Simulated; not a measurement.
# The self-interstitial Zn_i (4-fold void) in ZnS (F-43m) at charge +1, part 2 of 2

One charge state (+1) of a self-interstitial in ZnS (F-43m), run in a cell of 54 host atoms with 1 Zn put in.

Plane-wave PAW DFT, r2SCAN; relaxation and single points of a defect supercell at fixed charge in a uniform background.

So far: The structure; Relaxing the atoms, r2SCAN.

## (2) Relaxing the atoms, r2SCAN (continued)

Level of this step: plane-wave PAW DFT, r2SCAN; relaxation of all atoms of a defect supercell at fixed charge in a uniform background; PAW set soft_1.

The steps of the relaxation:

```
step  energy less that of the first step (eV)  largest force component (eV/Å)
   1                                   0.0000                          1.6420
   2                                  -0.9771                          0.9096
   3                                  -1.3552                          0.0889
   4                                  -1.3571                          0.0551
   5                                  -1.3619                          0.0386
   6                                  -1.3637                          0.0253
   7                                  -1.3634                          0.0309
   8                                  -1.3647                          0.0120
```

Relaxation step 7 was tried and not accepted.

The atoms that moved most (Å, from the sites as typed, ahead of the random displacement, the mean shift of all atoms taken out):

```
atom      dx      dy      dz  length
Zn13   0.105   0.102  -0.174   0.228
Zn35  -0.167   0.091   0.100   0.215
 Zn5   0.088  -0.163   0.094   0.208
Zn55   0.097   0.106   0.082   0.165
 S44   0.073   0.075  -0.046   0.114
 S28  -0.040   0.070   0.067   0.105
 S40   0.066  -0.036   0.064   0.099
 S52   0.016  -0.053   0.018   0.059
```

The largest force component ends at 0.0120 eV/Å, within the tolerance of 0.02 eV/Å. The energy fell by 1.36 eV, counted from the randomly displaced start.

Neighbours of Zn55 at the end:

```csv
atom,distance (Å)
Zn13,2.493
Zn35,2.498
Zn5,2.501
Zn17,2.551
S12,2.600
S54,2.611
S16,2.629
S48,2.825
S10,2.845
S52,2.856
```

## (3) Single point

The relaxed structure is kept and the sampling changed to a 2×2×2 shifted mesh. This run also reports how far each state near the gap is spread, and the spin density at the nuclei.

The sampling is now a 2×2×2 shifted mesh.

qp1_M1.point/input.yaml reads:

```yaml
crystal:
  checkpoint: "../qp1_M1.relax.run"
  host: checkpoint
total_charge: 1
basis:
  ecutwfc: 500
  xc_grid: 2
hamiltonian:
  xc: r2scan
  pseudopotentials: { kind: paw, paw: { folder: soft_1 } }
kpoints:
  mp_grid: { grid: [2, 2, 2], shift: [0.5, 0.5, 0.5] }
magnetization:
  spin_polarized: true
  initial_magnetization: 1
  spin_locking: { lock_magnetization: hard }
scf:
  occupations: { method: fermi_dirac, width: 0.01 }
  max_iter: 60
output:
  forces: true
  eigenvalues: true
  charged_corrections:
    epsilon: 6.09
    static_epsilon: 9.21
    defect_position: [0.083333, 0.75, 0.75]
  eigenstates: { localisation: true }
  populations: true
  efg: {}
  band_densities: [{ bands: [v1, v1] }, { bands: [c1, c1] }]
  write_density: true
  write_potential: true
  volumetric_format: npy
  elf: true
checkpoint:
  read: "../qp1_M1.relax.run"
  write: "../qp1_M1.point.run"
  compress: false
  write_wavefunctions: false
  write_every: 100000
```

The run is started by

```bash
dft run input.yaml --threads 8 --pin off --max-ram 15073MiB --backend cpu --events-out ev --progress --plain --runs-dir out
```

Numbers of over 12 decimals in the logs are rounded to 6 here.

Log:

```text
[...]
crystal.checkpoint: the structure is that of <dir>, a `relax` run, at its step 8: its result, under r2scan at a charge of 1 e; 55 atoms read, 0 with a starting moment; crystal.structure_sha256 for this input is
[...]
Crystal: 55 atoms, lattice volume = 1057.178 Å³
Basis set: ecut = 500 eV, 26813 PW (Γ), exchange–correlation on 180×180×180 points (8 copies of the dense FFT grid, shifted against one another)
Bands: 304, of which v1, the nominal top of the filled ones, is band 249 counted from 1 (248 counted from 0)
Symmetry: 1 space group operations
[...]
k-points: 4 of 8 (time reversal used)
[...]
Stability of the state it starts from, as read at its close in the collinear treatment: not read, because the mixer in use, unlike msr1, does not test its closes by its own steps (another_mixer); its run was given moments
Starting moments: Σ|m| = 1 μB on 55 of 55 sites; this step starts from the density that it was given
[...]
SCF iter  11: F=-117632.989559 eV  HF=-117632.989559 eV  |F-HF|=6.13e-9  |Δ(HF+E_count)|=   8.78e-8  Δρ=8.66e-7 (↑8.55e-7 ↓8.66e-7)  dr2=2.17e-8  dr2_τ=7.35e-11  dr2_m=2.18e-10  M=1.000 μB ∫|m|=1.109 μB  ethr=1.22e-11  ⟨swp⟩=9.0  Hψ=16592  notcnv=0
SCF 1 converged in 11 iterations: F = -117632.989559 eV  dr2 = 2.17e-8
[...]
this state was not tested for a lower state beside it, because the mixer in use, unlike msr1, does not test its closes by its own steps (another_mixer; see scf.mixing.algorithm and scf.lower_state_search)
SCF converged after 11 iterations
Magnetization: 1.0000 μB (249.0000 up, 248.0000 down)
Absolute magnetization: 1.1244 μB (∫|ρ↑−ρ↓|, with the PAW one-centre terms)
[...]
Per-site moments (μB) at R_I (Å): [(0.00331321, 0.959270), (0.00307232, 0.956980), (0.00342938, 0.955418), [... 52 left out ...]
Free energy (F): -117632.989559 eV
[...]
Internal energy: -117632.989559 eV  (E = F + TS)
E sigma→0 (E₀):  -117632.989559 eV
Fermi energy:    8.018662 (↑ 8.472986, ↓ 6.927699) eV
[...]
--- Forces (eV/Å), atoms counted from 1 ---
  atom   1  Zn     0.01969613     0.01397844     0.01433995
  atom   2  S     -0.01578707    -0.03583303    -0.03758688
  [... 2 atoms left out ...]
  atom   5  Zn     0.01550299     0.03181283     0.01481727
  [... 4 atoms left out ...]
  atom  10  S     -0.11899625    -0.04245920    -0.04472334
  [... 1 atom left out ...]
  atom  12  S     -0.02040094     0.08502488    -0.02108692
  atom  13  Zn     0.01682523     0.01571340     0.03088071
  [... 2 atoms left out ...]
  atom  16  S     -0.01958110    -0.01757980     0.07767874
  atom  17  Zn     0.04558470     0.04745345     0.04477796
  [... 17 atoms left out ...]
  atom  35  Zn     0.03106460     0.01457059     0.01559608
  [... 12 atoms left out ...]
  atom  48  S     -0.04509266    -0.04430799    -0.12433610
  [... 5 atoms left out ...]
  atom  54  S      0.08146326    -0.01926200    -0.02112302
  atom  55  Zn    -0.00211984    -0.00697878     0.00413923
  max |Σ_I F_I| component: 3.04e-4 eV/Å
--- PAW observables at the nuclei: V_zz in 10²¹ V/m², potentials from the cell's mean, atoms counted from 1 ---
  [... 8 lines on atoms farther from the defect left out ...]
  atom   5  Zn V_zz =    -5.435285   η = 0.4273   by run symmetry: allowed
            electrostatic potential = -3942.256605 V   contact ρ = 169879.440021 e/Å³   contact ρ_s (e/Å³): all electrons -0.152482, valence -0.149798
  [... 8 lines on atoms farther from the defect left out ...]
  atom  10  S  V_zz =    -1.879991   η = 0.5871   by run symmetry: allowed
[...]
atom  12  S  V_zz =    +2.584609   η = 0.9116   by run symmetry: allowed
[...]
atom  13  Zn V_zz =    -5.628199   η = 0.3992   by run symmetry: allowed
[...]
atom  16  S  V_zz =    +2.418073   η = 0.9675   by run symmetry: allowed
[...]
atom  17  Zn V_zz =    -4.151652   η = 0.0605   by run symmetry: allowed
[...]
atom  35  Zn V_zz =    -5.510663   η = 0.4192   by run symmetry: allowed
[...]
atom  48  S  V_zz =    -1.951846   η = 0.6232   by run symmetry: allowed
[...]
atom  54  S  V_zz =    +2.523180   η = 0.9306   by run symmetry: allowed
[...]
atom  55  Zn V_zz =    +0.211218   η = 0.6011   by run symmetry: allowed
[...]
--- Charged-cell corrections in eV (Makov–Payne, q = +1.000 e, ε = 6.090 of the electrons, 9.210 with the ions) ---
[...]
E_corr1          = +0.335193  (monopole, q²α_M/2εL)
  F Makov-Payne    = n/a  (the rows are of the electrons' constant alone; dft place-levels tells what screens the charge)
[...]
--- Band table (eV; the first three rows and the last of 8) ---
[...]
[... further k-points left out ...]
--- Löwdin populations: 55 sites ---
  site symbol       q [e]    m [muB]
     0     Zn     10.6715     0.0025
     1      S      7.1211     0.0032
  [... 2 atoms left out ...]
     4     Zn     10.6975     0.0000
  [... 4 atoms left out ...]
     9      S      7.1143     0.0484
  [... 1 atom left out ...]
    11      S      7.1259     0.0541
    12     Zn     10.6981     0.0001
  [... 2 atoms left out ...]
    15      S      7.1243     0.0532
    16     Zn     10.6984     0.0038
  [... 17 atoms left out ...]
    34     Zn     10.6977     0.0000
  [... 12 atoms left out ...]
    47      S      7.1149     0.0489
  [... 5 atoms left out ...]
    53      S      7.1253     0.0537
    54     Zn     11.1765     0.5008
  spilling = 0.010765 (of n_electrons = 497.000000)
--- Band densities, each state counted as filled ---
  window                                       electrons  max residual (eV)  cut levels
  bands: [v1, v1]                    1.000000 + 1.000000             3.8e-4           0
  bands: [c1, c1]                    1.000000 + 1.000000             3.7e-4           0
```

Run time: 3.9 min. Hardware: 8 threads of Arm Neoverse V2, shared host; peak memory 13 GiB.

The column dr2 measures how far the density is from self-consistency, as an energy; F and HF (Harris–Foulkes) agree once it is small.

Under r2SCAN at a 2×2×2 shifted mesh the largest force component on this structure is 0.12 eV/Å, so it isn't at rest in these settings.

States next to the filling edge at the first k-point, on the run's own zero (eigenstates.tsv). The participation number counts the atoms that a state is spread over, of 55; bands count from 0.

| spin | band | energy (eV) | occupation | participation | largest share on | share |
| --- | --- | --- | --- | --- | --- | --- |
| down | 242 | 5.110 | 1.00 | 36.7 | S34 | 0.04 |
| down | 243 | 5.206 | 1.00 | 41.5 | S20 | 0.05 |
| down | 244 | 5.301 | 1.00 | 42.4 | S32 | 0.04 |
| down | 245 | 5.301 | 1.00 | 42.4 | S24 | 0.04 |
| down | 246 | 5.719 | 1.00 | 39.9 | S20 | 0.04 |
| down | 247 | 5.719 | 1.00 | 39.8 | S20 | 0.04 |
| down | 248 | 8.130 | 0.00 | 9.6 | Zn55 | 0.29 |
| down | 249 | 9.097 | 0.00 | 45.8 | Zn55 | 0.05 |
| down | 250 | 9.451 | 0.00 | 37.7 | Zn17 | 0.06 |
| down | 251 | 9.773 | 0.00 | 39.7 | Zn13 | 0.05 |
| down | 252 | 9.777 | 0.00 | 26.6 | Zn13 | 0.09 |
| up | 243 | 5.193 | 1.00 | 40.2 | S20 | 0.05 |
| up | 244 | 5.287 | 1.00 | 42.0 | S32 | 0.04 |
| up | 245 | 5.288 | 1.00 | 41.9 | S24 | 0.04 |
| up | 246 | 5.707 | 1.00 | 39.3 | S20 | 0.04 |
| up | 247 | 5.707 | 1.00 | 39.3 | S20 | 0.04 |
| up | 248 | 7.633 | 1.00 | 8.3 | Zn55 | 0.31 |
| up | 249 | 9.038 | 0.00 | 47.9 | Zn13 | 0.04 |
| up | 250 | 9.353 | 0.00 | 32.8 | Zn55 | 0.08 |
| up | 251 | 9.673 | 0.00 | 23.2 | Zn13 | 0.10 |
| up | 252 | 9.674 | 0.00 | 23.4 | Zn5 | 0.10 |
| up | 253 | 9.751 | 0.00 | 37.6 | Zn17 | 0.04 |

Under r2SCAN at the first k-point of a 2×2×2 shifted mesh, the highest filled state is spin up, spread over 8 of 55 atoms, and the lowest empty one, 0.50 eV above it, is spin down, spread over 10 of 55 atoms.

Löwdin populations of the atoms near the centre, and their excess over far atoms of the same element, which can also hold differences between inequivalent host sites (the log counts sites from 0):

```csv
atom,distance from the centre (Å),electrons,excess
Zn55,0.17,11.177,0.507
Zn17,2.38,10.698,0.029
Zn5,2.53,10.697,0.028
Zn35,2.54,10.698,0.029
Zn13,2.56,10.698,0.029
S12,2.70,7.126,0.006
S54,2.71,7.125,0.005
S16,2.71,7.124,0.004
```

The largest moments in the atoms' spheres: Zn55 0.24, S10 0.05, S52 0.05, S48 0.05, S16 0.04, S54 0.04 μB.

Isotropic hyperfine couplings from the contact spin densities (Fermi contact term with core polarisation, no dipolar part), the largest:

| atom | isotope | distance from the centre (Å) | contact spin density (e/Å³) | A (MHz) |
| --- | --- | --- | --- | --- |
| Zn55 | 67Zn | 0.17 | 34.8 | 1445.7 |
| S52 | 33S | 2.75 | 1.17 | 59.4 |
| S10 | 33S | 2.74 | 1.17 | 59.4 |
| S48 | 33S | 2.74 | 1.16 | 59.2 |
| S16 | 33S | 2.71 | 1.07 | 54.3 |
| S54 | 33S | 2.71 | 1.05 | 53.6 |
| S12 | 33S | 2.70 | 1.04 | 53.2 |
| Zn21 | 67Zn | 4.50 | 0.228 | 9.5 |
| Zn33 | 67Zn | 4.51 | 0.225 | 9.4 |
| Zn49 | 67Zn | 4.51 | 0.225 | 9.3 |

Spin density in the ac plane at fractional y = 0.750, through the centre, with atoms of Zn within 0.45 Å of it.

Ten even steps from '_' (-0.032 e/Å³) to '@' (0.072 e/Å³), each cell a mean:
```
----------------------------------------------------------------
----------------------------------------------------------------
======--------------------------------------------------------==
####**++==--------------------------------------------------==**
%%++::--++==------------------------------------------------==**
@@**::__::**==----------------------------------------------==**
%%@@##==--****==----------------------------------------------==
==##@@@@%%%%**==------------------------------------------------
----++******++==--::--------------------------------------------
----------------------------------------------------------------
----------------------------------------------------------------
----------------------------------------------------------------
----------------------------------------------------------------
----------------------------------------------------------------
----------------------------------------------------------------
----------------------------------------------------------------
----------------------------------------------------------------
----------------------------------------------------------------
----------------------------------------------------------------
----------------------------------------------------------------
----------------------------------------------------------------
----------------------------------------------------------------
----------------------------------------------------------------
----------------------------------------------------------------
```
Columns run along a (11.4 Å), rows up along c (11.4 Å). Atoms in or near the plane, at fractional coordinates: Zn at (0.09, 0.76).

Electrostatic potential energy in the ac plane at fractional y = 0.750, through the centre, with atoms of Zn within 0.45 Å of it. With pseudopotentials it is smooth inside the atoms' cores, unlike the true potential.

Ten even steps from '0' (-15 eV) to '9' (11 eV), each cell a mean:
```
68999998500379999973016899998743
78899999853478999997436899999887
77899999998889999999888899999998
52358999999999999999999999999998
20002799999999999999999999999998
40000279999999999999999999999998
73000068888999999887789999998878
77631377766799999862147999998534
37888888742479999973005899998610
36899999874468999997535899999863
78899999998788999999888899999998
99999999999999999999999999999999
99999999999999999999999999999999
99999999999999999999999999999999
89999998888999999887889999998778
58999997534799999863258999998522
16899998500489999972015899998620
36899999852478999997425899999874
88899999988789999999878899999998
99999999999999999999999999999999
99999999999999999999999999999999
99999999999999999999999999999899
99999998778999999887889999998778
78999997424799999863268999998534
```
Columns run along a (11.4 Å; values clipped at the 3rd and 97th percentile), rows up along c (11.4 Å). Atoms in or near the plane, at fractional coordinates: Zn at (0.09, 0.76).

ELF in the ac plane at fractional y = 0.750, through the centre, with atoms of Zn within 0.45 Å of it. It is the smooth field of the valence electrons, not physical close to the nuclei.

Values, 13 rows by 16 columns, each cell a mean:
```
0.16 0.09 0.08 0.12 0.15 0.15 0.13 0.08 0.11 0.14 0.14 0.14 0.08 0.09 0.12 0.16
0.20 0.15 0.14 0.18 0.12 0.13 0.12 0.12 0.20 0.14 0.12 0.13 0.10 0.17 0.13 0.17
0.12 0.05 0.13 0.14 0.09 0.04 0.03 0.04 0.12 0.13 0.06 0.03 0.03 0.08 0.11 0.16
0.21 0.07 0.09 0.19 0.14 0.09 0.03 0.02 0.11 0.14 0.13 0.06 0.02 0.07 0.13 0.17
0.17 0.20 0.17 0.19 0.17 0.15 0.11 0.06 0.10 0.15 0.14 0.14 0.07 0.08 0.14 0.14
0.14 0.11 0.12 0.13 0.12 0.14 0.13 0.12 0.16 0.13 0.14 0.14 0.11 0.18 0.15 0.13
0.06 0.05 0.09 0.16 0.10 0.06 0.07 0.07 0.15 0.14 0.06 0.06 0.05 0.14 0.18 0.09
0.05 0.01 0.04 0.11 0.11 0.07 0.02 0.02 0.09 0.12 0.09 0.03 0.01 0.06 0.12 0.11
0.14 0.07 0.05 0.14 0.15 0.15 0.09 0.04 0.11 0.15 0.14 0.12 0.04 0.07 0.15 0.14
0.15 0.12 0.12 0.13 0.14 0.15 0.13 0.11 0.14 0.14 0.15 0.15 0.10 0.13 0.13 0.14
0.10 0.08 0.14 0.20 0.12 0.10 0.09 0.10 0.20 0.15 0.10 0.10 0.08 0.16 0.16 0.09
0.03 0.02 0.05 0.11 0.10 0.05 0.02 0.03 0.09 0.12 0.06 0.02 0.02 0.07 0.12 0.09
0.11 0.03 0.05 0.14 0.15 0.13 0.06 0.03 0.11 0.15 0.14 0.09 0.03 0.08 0.14 0.14
```
Columns run along a (11.4 Å), rows up along c (11.4 Å). Atoms in or near the plane, at fractional coordinates: Zn at (0.09, 0.76).

From the caveats of place-levels on the r2SCAN run of this state at a 2×2×2 shifted mesh, each cut to its opening words:

- charge +1 (1 μB): it parts from the run at its places by a charge that spreads by about 1.7 Å along one vector (1.6 Å or more is wide), by its potential at epsilon 6.09, taken [...]
- charge +1 (1 μB): its alignment with the host at atomic sites is doubtful: the mean over the far sites moves by -0.0619 eV from their farther parts to their nearer, more than [...]
- charge +1 (1 μB): flagged: stability check not made

## (4) Summary of results

- charge: +1
- total moment: 1.00 μB, locked in the input
- energy gained in the first finished relaxation of this state as set up: 1.36 eV, from the start as set up
- largest displacement from the places given at the start: 0.23 Å
- neighbours of Zn55: Zn 2.49, Zn 2.50, Zn 2.50, Zn 2.55, S 2.60, S 2.61, S 2.63 Å
- correction by place-levels, image charge and alignment (r2SCAN): 0.39 eV
- highest filled state at the first k-point: spin up, spread over 8 of 55 atoms
- lowest empty state at the first k-point: 0.50 eV above it, spin down, spread over 10 of 55 atoms
- largest moment in an atom's sphere: 0.24 μB on Zn55
- largest contact hyperfine coupling: 1446 MHz (67Zn, Zn55)

**Reading.** At charge +1 the cell relaxes by 1.36 eV from its start (a figure that depends in part on that start) in its first finished relaxation; after the last one (r2SCAN) atoms stand up to 0.23 Å from the places given at the start; at the first k-point the highest filled state is spread over 8 of 55 atoms and the lowest empty one lies 0.50 eV above it. place-levels (r2SCAN) holds charge +1 at 1 μB, and puts (+2/+1) at 1.57 eV and (+1/0) at 2.11 eV above the valence top, with a gap of 2.70 eV. The energy fell by 1.365 eV from the randomly displaced start; against the sites as typed, Zn13 ends farthest off, by 0.23 Å, once the mean shift is taken out. Against a neutral run at the same places, place-levels reads the difference in charge as wide (1.67 Å where it is widest against the cell, wide from 1.62 Å); the carrier so read can be that of either run. Keep in mind: r2SCAN makes the gap too small and tends to spread out bound carriers; force components of up to 0.12 eV/Å remain in a run at the final settings.

[Logs are printed without paths, hosts, clocks, repeated set-up lines and the standing remarks that a program may print on its own settings, such as how far it seeks lower states.]

[Hosts, paths, dates, database ids (printed as entryN), source tags and the programs' standing remarks are cut or masked in the printed files.]

[A defect's name tells the site on which it was built; relaxed atoms can leave that site.]

[For some hosts the program warned that the k-mesh of the response run may be too coarse for force constants and the static dielectric constant; such warnings are not shown here.]
